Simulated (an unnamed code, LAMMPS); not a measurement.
## Molecular dynamics of amorphous Hg33S25Se8 (66 atoms)

Wanted: a short trajectory of amorphous Hg33S25Se8 (66 atoms) with its pair distributions.

Method: Kohn-Sham DFT, revPBE, PAW (set soft_2), plane waves, in the unnamed code.

## (1) The starting structure

The cell holds 66 atoms: 33 Hg, 25 S and 8 Se. Its edges and angles: a = 12.034 Å, b = 12.034 Å, c = 12.034 Å, α = 90.0°, β = 90.0°, γ = 90.0°. 66 atoms (33 Hg, 25 S, 8 Se) placed at random at 7.67 g/cm³, melted at 2500 K for 10 ps at fixed volume with the Stillinger-Weber II-VI potential (Zhou et al., Phys. Rev. B 88, 085309 (2013)). Quenched from 2500 K to 500 K at 300 K/ps and fixed volume, held 5 ps, then minimised at fixed cell.

Limits known from the start: The quench rate of 300 K/ps far exceeds what a furnace or splat quench reaches, so expect more defects and frozen-in strain than in a real sample. The starting topology of bonds comes from the classical model, and needn't be the one that DFT or experiment would give. The Brillouin zone is sampled at Γ only, in a cell whose shortest periodic width is 12 Å. The levels lack spin–orbit coupling, which is large for the heavy elements here.

## (2) The classical run that made the cell

A classical potential supplies the starting structure, since it reaches far longer times than DFT.

This step: classical MD, Stillinger-Weber II-VI potential (Zhou et al., Phys. Rev. B 88, 085309 (2013)) (LAMMPS 22 Jul 2025 - Update 4).

Contents of in.lmp:

```
# melt-quench of Hg33S25Se8
units metal
atom_style atomic
boundary p p p
region box block 0 12.0340 0 12.0340 0 12.0340
create_box 3 box
mass 1 200.5920   # Hg
mass 2 32.0600   # S
mass 3 78.9710   # Se
create_atoms 1 random 33 699039 NULL overlap 2.14 maxtry 2000
create_atoms 2 random 25 699046 NULL overlap 2.14 maxtry 2000
create_atoms 3 random 8 699053 NULL overlap 2.14 maxtry 2000
pair_style sw
pair_coeff * * CdTeZnSeHgS0.sw Hg S Se
neigh_modify delay 0 every 1 check yes
thermo_style custom step time temp pe press density
thermo_modify norm yes
timestep 0.001
thermo 100
min_style cg
minimize 1e-4 1e-4 200 2000
reset_timestep 0
velocity all create 2500 699040 mom yes dist gaussian
fix lim all nve/limit 0.05
fix lan all langevin 2500 2500 0.1 699041 zero yes
thermo 500
run 1000 post no
unfix lim
unfix lan
thermo 1666
fix md all nvt temp 2500 2500 0.1
run 10000 post no
unfix md
thermo 666
fix md all nvt temp 2500 500 0.1
run 6667 post no
unfix md
thermo 2500
fix md all nvt temp 500 500 0.1
run 5000 post no
unfix md
thermo 100
min_style cg
minimize 0 1e-3 2000 20000
write_dump all custom glass.dump id type xs ys zs modify sort id
```

Run with:

```sh
> lmp -in in.lmp -log none -nocite
```

Numbers of over 12 decimals in the logs are rounded to 6 here.

Output:

```text
LAMMPS (22 Jul 2025 - Update 4)
Created orthogonal box = (0 0 0) to (12.034 12.034 12.034)
Created 33 atoms
Created 25 atoms
Created 8 atoms
   Step          Time           Temp          PotEng         Press         Density
         0   0              0              0.54188634     415905.29      7.6730171
        54   0.054          0             -1.5691311     -3929.1341      7.6730171
Minimization stats:
  Stopping criterion = energy tolerance
  Energy initial, next-to-last, final =
     0.541886335498442  -1.56900066676213  -1.56913110925386
  Force two-norm initial, final = 83.857476 0.36037248
[... 35 lines left out ...]
   Step          Time           Temp          PotEng         Press         Density
     22667   22.667         474.30076     -1.6564034      6519.1887      7.6730171
     22700   22.7           474.30076     -1.7204876      9419.1331      7.6730171
     22800   22.8           474.30076     -1.725009       8614.7691      7.6730171
     22812   22.812         474.30076     -1.7250091      8613.1348      7.6730171
Minimization stats:
  Stopping criterion = force tolerance
  Energy initial, next-to-last, final =
     -1.65640338763428  -1.72500905136598  -1.72500905229366
  Force two-norm initial, final = 8.8144041 0.0009423101
  Iterations, force evaluations = 145 288
```

## (3) Dynamics started at 300 K

A Nosé–Hoover thermostat steers the temperature while disturbing the dynamics little. The time step is 2.0 fs.

Contents of input.yaml:

```yaml
crystal:
  lattice:
    - [12.034, 0.0, 0.0]
    - [0.0, 12.034, 0.0]
    - [0.0, 0.0, 12.034]
  atoms:
    - { symbol: Hg, position: [0.58747, 0.27832, 0.60484] }
    - { symbol: Hg, position: [0.28298, 0.40447, 0.77525] }
    - { symbol: Hg, position: [0.11319, 0.54977, 0.4898] }
    - { symbol: Hg, position: [0.24395, 0.36531, 0.23806] }
    - { symbol: Hg, position: [0.88454, 0.80795, 0.64783] }
    - { symbol: Hg, position: [0.69748, 0.12844, 0.84419] }
    - { symbol: Hg, position: [0.77475, 0.05373, 0.45904] }
    - { symbol: Hg, position: [0.58299, 0.16546, 0.27383] }
    - { symbol: Hg, position: [0.33264, 0.08561, 0.78976] }
    - { symbol: Hg, position: [0.39513, 0.97226, 0.37756] }
    - { symbol: Hg, position: [0.34812, 0.68047, 0.278] }
    - { symbol: Hg, position: [0.843, 0.31366, 0.09655] }
    - { symbol: Hg, position: [0.99021, 0.16634, 0.83633] }
    - { symbol: Hg, position: [0.92844, 0.27031, 0.37796] }
    - { symbol: Hg, position: [0.39942, 0.63652, 0.60432] }
    - { symbol: Hg, position: [0.58827, 0.5109, 0.1101] }
    - { symbol: Hg, position: [0.94457, 0.59746, 0.20656] }
    - { symbol: Hg, position: [0.10828, 0.65329, 0.79438] }
    - { symbol: Hg, position: [0.05707, 0.41472, 0.98751] }
    - { symbol: Hg, position: [0.86178, 0.94273, 0.08495] }
    - { symbol: Hg, position: [0.03798, 0.84242, 0.30508] }
    - { symbol: Hg, position: [0.58352, 0.54947, 0.7845] }
    - { symbol: Hg, position: [0.93359, 0.46877, 0.65857] }
    - { symbol: Hg, position: [0.53026, 0.85978, 0.06136] }
    - { symbol: Hg, position: [0.67187, 0.74498, 0.36323] }
    - { symbol: Hg, position: [0.63395, 0.47003, 0.43441] }
    - { symbol: Hg, position: [0.33645, 0.22466, 0.49822] }
    - { symbol: Hg, position: [0.81755, 0.63663, 0.92522] }
    - { symbol: Hg, position: [0.3711, 0.1036, 0.08672] }
    - { symbol: Hg, position: [0.04852, 0.04705, 0.58315] }
    - { symbol: Hg, position: [0.56503, 0.87954, 0.62577] }
    - { symbol: Hg, position: [0.24535, 0.85851, 0.56822] }
    - { symbol: Hg, position: [0.11987, 0.95482, 0.90156] }
    - { symbol: S, position: [0.48256, 0.32523, 0.1569] }
    - { symbol: S, position: [0.74152, 0.31358, 0.2853] }
    - { symbol: S, position: [0.32042, 0.61789, 0.81315] }
    - { symbol: S, position: [0.38336, 0.86248, 0.73768] }
    - { symbol: S, position: [0.84903, 0.13329, 0.99095] }
    - { symbol: S, position: [0.01628, 0.62536, 0.9917] }
    - { symbol: S, position: [0.60907, 0.66568, 0.55552] }
    - { symbol: S, position: [0.38833, 0.25766, 0.91871] }
    - { symbol: S, position: [0.06067, 0.85122, 0.0855] }
    - { symbol: S, position: [0.73603, 0.573, 0.25249] }
    - { symbol: S, position: [0.08414, 0.85275, 0.71596] }
    - { symbol: S, position: [0.32726, 0.91651, 0.98002] }
    - { symbol: S, position: [0.07006, 0.36011, 0.78287] }
    - { symbol: S, position: [0.72866, 0.82638, 0.96777] }
    - { symbol: S, position: [0.73404, 0.44694, 0.97635] }
    - { symbol: S, position: [0.25819, 0.44313, 0.03579] }
    - { symbol: S, position: [0.59574, 0.32018, 0.81585] }
    - { symbol: S, position: [0.19787, 0.17806, 0.6551] }
    - { symbol: S, position: [0.51278, 0.65414, 0.97424] }
    - { symbol: S, position: [0.86112, 0.12493, 0.6606] }
    - { symbol: S, position: [0.79841, 0.623, 0.71354] }
    - { symbol: S, position: [0.50054, 0.82535, 0.26801] }
    - { symbol: S, position: [0.18744, 0.73077, 0.40723] }
    - { symbol: S, position: [0.27346, 0.68872, 0.07917] }
    - { symbol: S, position: [0.73097, 0.92158, 0.74612] }
    - { symbol: Se, position: [0.26666, 0.14407, 0.28835] }
    - { symbol: Se, position: [0.81026, 0.31404, 0.56432] }
    - { symbol: Se, position: [0.55244, 0.07659, 0.50152] }
    - { symbol: Se, position: [0.29546, 0.44311, 0.54947] }
    - { symbol: Se, position: [0.05228, 0.43939, 0.31533] }
    - { symbol: Se, position: [0.85086, 0.85041, 0.43371] }
    - { symbol: Se, position: [0.03691, 0.06851, 0.36314] }
    - { symbol: Se, position: [0.42853, 0.48041, 0.33043] }
kpoints:
  mp_grid: { grid: [1, 1, 1] }
hamiltonian:
  xc: revpbe
scf:
  occupations: { method: gaussian, width: 0.05 }
output:
  forces: true
md:
  timestep: 2.0
  n_steps: 47
  ensemble: nvt_nose_hoover
  temperature: 300
  initial_velocities: maxwell_boltzmann
  seed: 8461
```

Run with:

```sh
> dft run input.yaml --threads 4 --pin off --max-ram 8192MiB --backend cpu --events-out ev --progress --plain --runs-dir out
```

Output:

```text
Warning: md: disabling space-group detection — thermal motion breaks the input geometry's symmetry, so no spatial operation reduces the k-mesh or symmetrises the density; time reversal is kept, so that k and −k are solved as one point where they differ and the mesh holds both, and exact exchange and, on two spinor components, a DFT+U term hold to it where the run has them: [...]
Engine: dft, aarch64-unknown-linux-gnu
Pseudopotentials: kind: paw
Pseudopotential: Hg, paw, valence charge 20, recommended cutoff 420 eV (normal), Hg.paw
Pseudopotential: S, paw, valence charge 6, recommended cutoff 420 eV (normal), S.paw
Pseudopotential: Se, paw, valence charge 16, recommended cutoff 420 eV (normal), Se.paw
Functional definition: revPBE
  parameter kappa = 1.245
  parameter beta = 0.066725
  exchange = pbe_x(kappa = kappa, mu = beta*pi^2/3)
  correlation = pbe_c(beta = beta)
Crystal: 66 atoms, lattice volume = 1742.730 Å³
Basis set: ecut = 420 eV, 34049 PW (Γ), exchange–correlation on 162×162×162 points (8 copies of the dense FFT grid, shifted against one another)
Bands: 563, of which v1, the nominal top of the filled ones, is band 469 counted from 1 (468 counted from 0)
Symmetry: 1 space group operations
k-points: 1
Non-local potential: Hg, projectors of the file, l = 0: 3, l = 1: 2, l = 2: 2, l = 3: 1
Non-local potential: S, projectors of the file, l = 0: 2, l = 1: 2, l = 2: 2
Non-local potential: Se, projectors of the file, l = 0: 2, l = 1: 2, l = 2: 3, l = 3: 1
PAW form: soft (Blöchl's): semilocal exchange-correlation on the pseudo side does not see the compensation charge
PAW frozen core: Hg, regenerated for the run's functional, and the local potential with it (the file was generated under x = pbe(κ = 0.804, μ = 0.219515), c = pbe(β = 0.066725))
PAW frozen core: S, regenerated for the run's functional, and the local potential with it (the file was generated under x = pbe(κ = 0.804, μ = 0.219515), c = pbe(β = 0.066725))
PAW frozen core: Se, regenerated for the run's functional, and the local potential with it (the file was generated under x = pbe(κ = 0.804, μ = 0.219515), c = pbe(β = 0.066725))
PAW one-centre angular grid: Hg, 590 points (default); XC on 64 Gauss nodes
PAW one-centre angular grid: S, 110 points (default); XC on 64 Gauss nodes
PAW one-centre angular grid: Se, 590 points (default); XC on 64 Gauss nodes
Initial density: superposition of atomic densities (neutral atoms: chi_scale 0, normalization atom), corrected by the library's trained network
Initial wavefunctions: pseudopotential atomic-orbital guess
Functional: x = revpbe(κ = 1.245, μ = 0.219515), c = pbe(β = 0.066725)
SCF iter   1: F=—  HF=-522574.137274 eV  |F-HF|=—  |Δ(HF+E_count)|=         —  Δρ=5.35e-3  dr2=1.43e0  ethr=1.77e-3  ⟨swp⟩=5.0  Hψ=1838  notcnv=0  defer=55
preconditioner: auto → LDOS  [insulator: Δε(μ)=0.098 eV  Ē_g=9.933 eV  σ=0.050 eV  W_gap=0.83  n_scr=460 (ndim 8)  ℏωp=21.7 eV  f_vac=0.110  D(μ)=17.95/eV (n_scr^D=80)  ε∞_Penn≈5.8  β→1.0]
SCF iter   2: F=—  HF=-522574.081947 eV  |F-HF|=—  |Δ(HF+E_count)|=   5.53e-2  Δρ=3.81e-3  dr2=6.72e-1  ethr=1.53e-4  ⟨swp⟩=3.0  Hψ=924  notcnv=0  defer=84
SCF iter   3: F=—  HF=-522574.003534 eV  |F-HF|=—  |Δ(HF+E_count)|=   7.84e-2  Δρ=9.37e-4  dr2=4.66e-2  ethr=7.17e-5  ⟨swp⟩=2.0  Hψ=754  notcnv=0  defer=84
SCF iter   4: F=—  HF=-522573.997753 eV  |F-HF|=—  |Δ(HF+E_count)|=   5.78e-3  Δρ=3.29e-4  dr2=4.92e-3  ethr=4.97e-6  ⟨swp⟩=2.0  Hψ=853  notcnv=0  defer=84
SCF iter   5: F=—  HF=-522573.997379 eV  |F-HF|=—  |Δ(HF+E_count)|=   3.73e-4  Δρ=1.66e-4  dr2=1.20e-3  ethr=5.25e-7  ⟨swp⟩=2.0  Hψ=734  notcnv=0  defer=84
SCF iter   6: F=—  HF=-522573.997278 eV  |F-HF|=—  |Δ(HF+E_count)|=   1.02e-4  Δρ=8.32e-5  dr2=3.37e-4  ethr=1.28e-7  ⟨swp⟩=2.0  Hψ=579  notcnv=0  defer=84
SCF iter   7: F=—  HF=-522573.997187 eV  |F-HF|=—  |Δ(HF+E_count)|=   9.02e-5  Δρ=4.33e-5  dr2=8.56e-5  ethr=3.60e-8  ⟨swp⟩=2.0  Hψ=574  notcnv=0  defer=84
SCF iter   8: F=—  HF=-522573.997702 eV  |F-HF|=—  |Δ(HF+E_count)|=   5.15e-4  Δρ=2.50e-5  dr2=2.67e-5  ethr=9.13e-9  ⟨swp⟩=2.0  Hψ=578  notcnv=0  defer=84
SCF iter   9: F=—  HF=-522574.003413 eV  |F-HF|=—  |Δ(HF+E_count)|=   5.71e-3  Δρ=1.41e-5  dr2=8.85e-6  ethr=2.84e-9  ⟨swp⟩=2.0  Hψ=622  notcnv=0  defer=84
SCF iter  10: F=—  HF=-522574.003412 eV  |F-HF|=—  |Δ(HF+E_count)|=   9.82e-7  Δρ=7.26e-6  dr2=2.28e-6  ethr=9.43e-10  ⟨swp⟩=2.0  Hψ=746  notcnv=0  defer=84
SCF iter  11: F=—  HF=-522574.003412 eV  |F-HF|=—  |Δ(HF+E_count)|=   1.43e-7  Δρ=3.95e-6  dr2=7.22e-7  ethr=2.43e-10  ⟨swp⟩=2.0  Hψ=577  notcnv=0  defer=84
SCF iter  12: F=—  HF=-522574.003412 eV  |F-HF|=—  |Δ(HF+E_count)|=   7.09e-8  Δρ=2.11e-6  dr2=1.97e-7  ethr=7.70e-11  ⟨swp⟩=2.0  Hψ=734  notcnv=0  defer=84
SCF iter  13: F=-522574.003412 eV  HF=-522574.003412 eV  |F-HF|=3.71e-8  |Δ(HF+E_count)|=   1.85e-8  Δρ=1.06e-6  dr2=4.95e-8  ethr=7.04e-12  ⟨swp⟩=3.0  Hψ=1473  notcnv=0
SCF 1 converged in 13 iterations: F = -522574.003412 eV  dr2 = 4.95e-8
  greatest PAW one-centre occupation: 1.000 electrons in one spin orbital (limit 2), on the Hg atom at site 10 (counted from 0), in its partial waves of l = 0
[...]
md step     6: t =    12.00 fs  T =   325.0 K  F+E_penalty+E_count = -522574.21358699 eV  E_kin = 2.730346 eV  conserved = -522571.48289903 eV  (4 SCF iters)
md step     7: t =    14.00 fs  T =   335.7 K  F+E_penalty+E_count = -522574.30394224 eV  E_kin = 2.820224 eV  conserved = -522571.48296615 eV  (3 SCF iters)
md step     8: t =    16.00 fs  T =   348.0 K  F+E_penalty+E_count = -522574.40853203 eV  E_kin = 2.924023 eV  conserved = -522571.48305490 eV  (4 SCF iters)
md step     9: t =    18.00 fs  T =   361.9 K  F+E_penalty+E_count = -522574.52616798 eV  E_kin = 3.040430 eV  conserved = -522571.48316906 eV  (3 SCF iters)
md step    10: t =    20.00 fs  T =   377.0 K  F+E_penalty+E_count = -522574.65532827 eV  E_kin = 3.167767 eV  conserved = -522571.48331153 eV  (10 SCF iters)
md step    11: t =    22.00 fs  T =   393.2 K  F+E_penalty+E_count = -522574.79412305 eV  E_kin = 3.303963 eV  conserved = -522571.48348355 eV  (4 SCF iters)
md step    12: t =    24.00 fs  T =   410.2 K  F+E_penalty+E_count = -522574.94028200 eV  E_kin = 3.446535 eV  conserved = -522571.48368471 eV  (3 SCF iters)
md step    13: t =    26.00 fs  T =   427.6 K  F+E_penalty+E_count = -522575.09118290 eV  E_kin = 3.592625 eV  conserved = -522571.48391042 eV  (4 SCF iters)
md step    14: t =    28.00 fs  T =   445.0 K  F+E_penalty+E_count = -522575.24394196 eV  E_kin = 3.739092 eV  conserved = -522571.48415054 eV  (4 SCF iters)
md step    15: t =    30.00 fs  T =   462.1 K  F+E_penalty+E_count = -522575.39557799 eV  E_kin = 3.882686 eV  conserved = -522571.48438928 eV  (4 SCF iters)
md step    16: t =    32.00 fs  T =   478.5 K  F+E_penalty+E_count = -522575.54325016 eV  E_kin = 4.020289 eV  conserved = -522571.48460803 eV  (4 SCF iters)
md step    17: t =    34.00 fs  T =   493.8 K  F+E_penalty+E_count = -522575.68455330 eV  E_kin = 4.149224 eV  conserved = -522571.48478654 eV  (4 SCF iters)
md step    18: t =    36.00 fs  T =   507.9 K  F+E_penalty+E_count = -522575.81783202 eV  E_kin = 4.267571 eV  conserved = -522571.48490682 eV  (3 SCF iters)
md step    19: t =    38.00 fs  T =   520.6 K  F+E_penalty+E_count = -522575.94245052 eV  E_kin = 4.374446 eV  conserved = -522571.48495713 eV  (4 SCF iters)
md step    20: t =    40.00 fs  T =   532.0 K  F+E_penalty+E_count = -522576.05895064 eV  E_kin = 4.470157 eV  conserved = -522571.48493632 eV  (9 SCF iters)
md step    21: t =    42.00 fs  T =   542.3 K  F+E_penalty+E_count = -522576.16905409 eV  E_kin = 4.556212 eV  conserved = -522571.48485373 eV  (5 SCF iters)
md step    22: t =    44.00 fs  T =   551.7 K  F+E_penalty+E_count = -522576.27551869 eV  E_kin = 4.635174 eV  conserved = -522571.48472220 eV  (4 SCF iters)
md step    23: t =    46.00 fs  T =   560.6 K  F+E_penalty+E_count = -522576.38192242 eV  E_kin = 4.710446 eV  conserved = -522571.48455351 eV  (4 SCF iters)
[...]
md step    40: t =    80.00 fs  T =   578.1 K  F+E_penalty+E_count = -522577.52421273 eV  E_kin = 4.857326 eV  conserved = -522571.48774254 eV  (14 SCF iters)
md step    41: t =    82.00 fs  T =   605.4 K  F+E_penalty+E_count = -522577.81513914 eV  E_kin = 5.086287 eV  conserved = -522571.49302686 eV  (9 SCF iters)
md step    42: t =    84.00 fs  T =   626.2 K  F+E_penalty+E_count = -522578.04954991 eV  E_kin = 5.261591 eV  conserved = -522571.49477702 eV  (5 SCF iters)
md step    43: t =    86.00 fs  T =   636.1 K  F+E_penalty+E_count = -522578.18937766 eV  E_kin = 5.344776 eV  conserved = -522571.49390075 eV  (6 SCF iters)
md step    44: t =    88.00 fs  T =   635.3 K  F+E_penalty+E_count = -522578.23755425 eV  E_kin = 5.337947 eV  conserved = -522571.49196257 eV  (6 SCF iters)
md step    45: t =    90.00 fs  T =   626.4 K  F+E_penalty+E_count = -522578.21624867 eV  E_kin = 5.262932 eV  conserved = -522571.48996796 eV  (4 SCF iters)
md step    46: t =    92.00 fs  T =   612.4 K  F+E_penalty+E_count = -522578.15132044 eV  E_kin = 5.145656 eV  conserved = -522571.48831433 eV  (5 SCF iters)
md step    47: t =    94.00 fs  T =   596.2 K  F+E_penalty+E_count = -522578.06529563 eV  E_kin = 5.008805 eV  conserved = -522571.48707877 eV  (10 SCF iters)
SCF converged after 10 iterations
Free energy (F): -522578.065296 eV
Harris-Foulkes:  -522578.065296 eV  (|F-HF|=4.78e-8)
Internal energy: -522578.033148 eV  (E = F + TS)
E sigma→0 (E₀):  -522578.049222 eV
Entropy (-TS):   -0.032147 eV (-0.487 meV/atom)
Fermi energy:    8.432546 eV
--- Per-component energies (eV) ---
  E_band       = -19562.265075
  E_kinetic    = 23502.816088
  E_local      = -142318.327192  (includes V_loc(G=0)·N_el)
  E_nonlocal   = -1669.925126
  E_hartree    = 62702.174446
  E_xc         = -10522.159626
  E_vxc        = -11587.111097  (∫ρ·V_xc dr)
  E_paw        = -358889.301014  (= ΣΔE_a)
  E_vpaw       = -12894.092687  (= ΣTr[D̂ρ^β])
  E_aug_tail   = 0.026581  (compensation charges beyond the density's cutoff)
  E_ewald      = -95379.689999
  E_core_change = -3.647306  (= ΣΔE_core)
  E_smearing   = -0.032147  (= −TS)
  E_closure    = 0.000000  (closes the sum)
  Σ components = -522578.065296   (vs F -522578.065296, Δ=0.00e0)
--- Forces (eV/Å), atoms counted from 1 ---
  atom   1  Hg    -0.10114030     0.23895171    -0.31960870
  atom   2  Hg    -0.07795071    -0.78791854     0.69128209
  atom   3  Hg    -0.60101164    -0.03448863     0.20375809
  atom   4  Hg    -0.29948273    -0.16713161    -0.04053009
  atom   5  Hg    -0.02103849     0.07100723     0.36627108
  atom   6  Hg    -0.01840008     0.35814983    -0.10284154
  atom   7  Hg     0.41075254     0.19163264     0.22806214
  atom   8  Hg    -0.52198766     0.22273720    -0.37167046
  atom   9  Hg    -0.02368417     1.22799434     0.92086390
  atom  10  Hg     0.07581016     0.08009657    -0.38233822
  atom  11  Hg     0.83135246     0.13920071     1.10259252
  atom  12  Hg    -0.16430241     0.12189825    -0.17534325
  atom  13  Hg    -0.26889120    -0.29858485     0.33227874
  atom  14  Hg    -0.24551066     0.72316334     0.15605806
[...]
atom  65  Se     0.62890961    -0.84045610    -0.17650215
  atom  66  Se     0.03858091    -0.58950863    -0.97663253
  max |Σ_I F_I| component: 2.60e-5 eV/Å
--- MD trajectory: 47 steps, t = 0.0 → 94.0 fs ---
  final state: T = 596.2 K   F+E_penalty+E_count = -522578.06529563 eV   E_kin = 5.008805 eV
  conserved energy: peak-to-peak 1.733e-2 eV (2.626e-4 eV/atom) over 94.0 fs
```

Wall time 20 min (4 threads of Arm Neoverse V1, shared host); peak memory 2.9 GiB; 77 min of CPU time.

The column dr2 measures how far the density is from self-consistency, as an energy; F and HF (Harris–Foulkes) agree once it is small.

The program notes that it switched symmetry off.

Rows from the run:

```csv
time (fs),T (K),potential (meV/atom),conserved (meV/atom)
0.0,300,0.0,0.00
6.0,304,-0.5,0.00
12.0,325,-3.2,0.00
18.0,362,-7.9,0.00
26.0,428,-16.5,-0.02
32.0,478,-23.3,-0.03
38.0,521,-29.4,-0.03
44.0,552,-34.4,-0.03
50.0,579,-39.5,-0.02
56.0,616,-46.3,-0.02
62.0,658,-54.6,-0.09
68.0,649,-56.9,-0.19
76.0,547,-47.5,0.08
82.0,605,-57.8,-0.15
88.0,635,-64.2,-0.14
94.0,596,-61.5,-0.06
```

Mean square displacement from the first frame to the last: Hg 0.038 Å², S 0.22 Å², Se 0.039 Å².

(Continued in part 2 of 2.)

[Logs are printed without paths, hosts, clocks, repeated set-up lines and the standing remarks that a program may print on its own settings, such as how far it seeks lower states.]

[Hosts, paths, dates, database ids (printed as entryN), source tags and the programs' standing remarks are cut or masked in the printed files.]
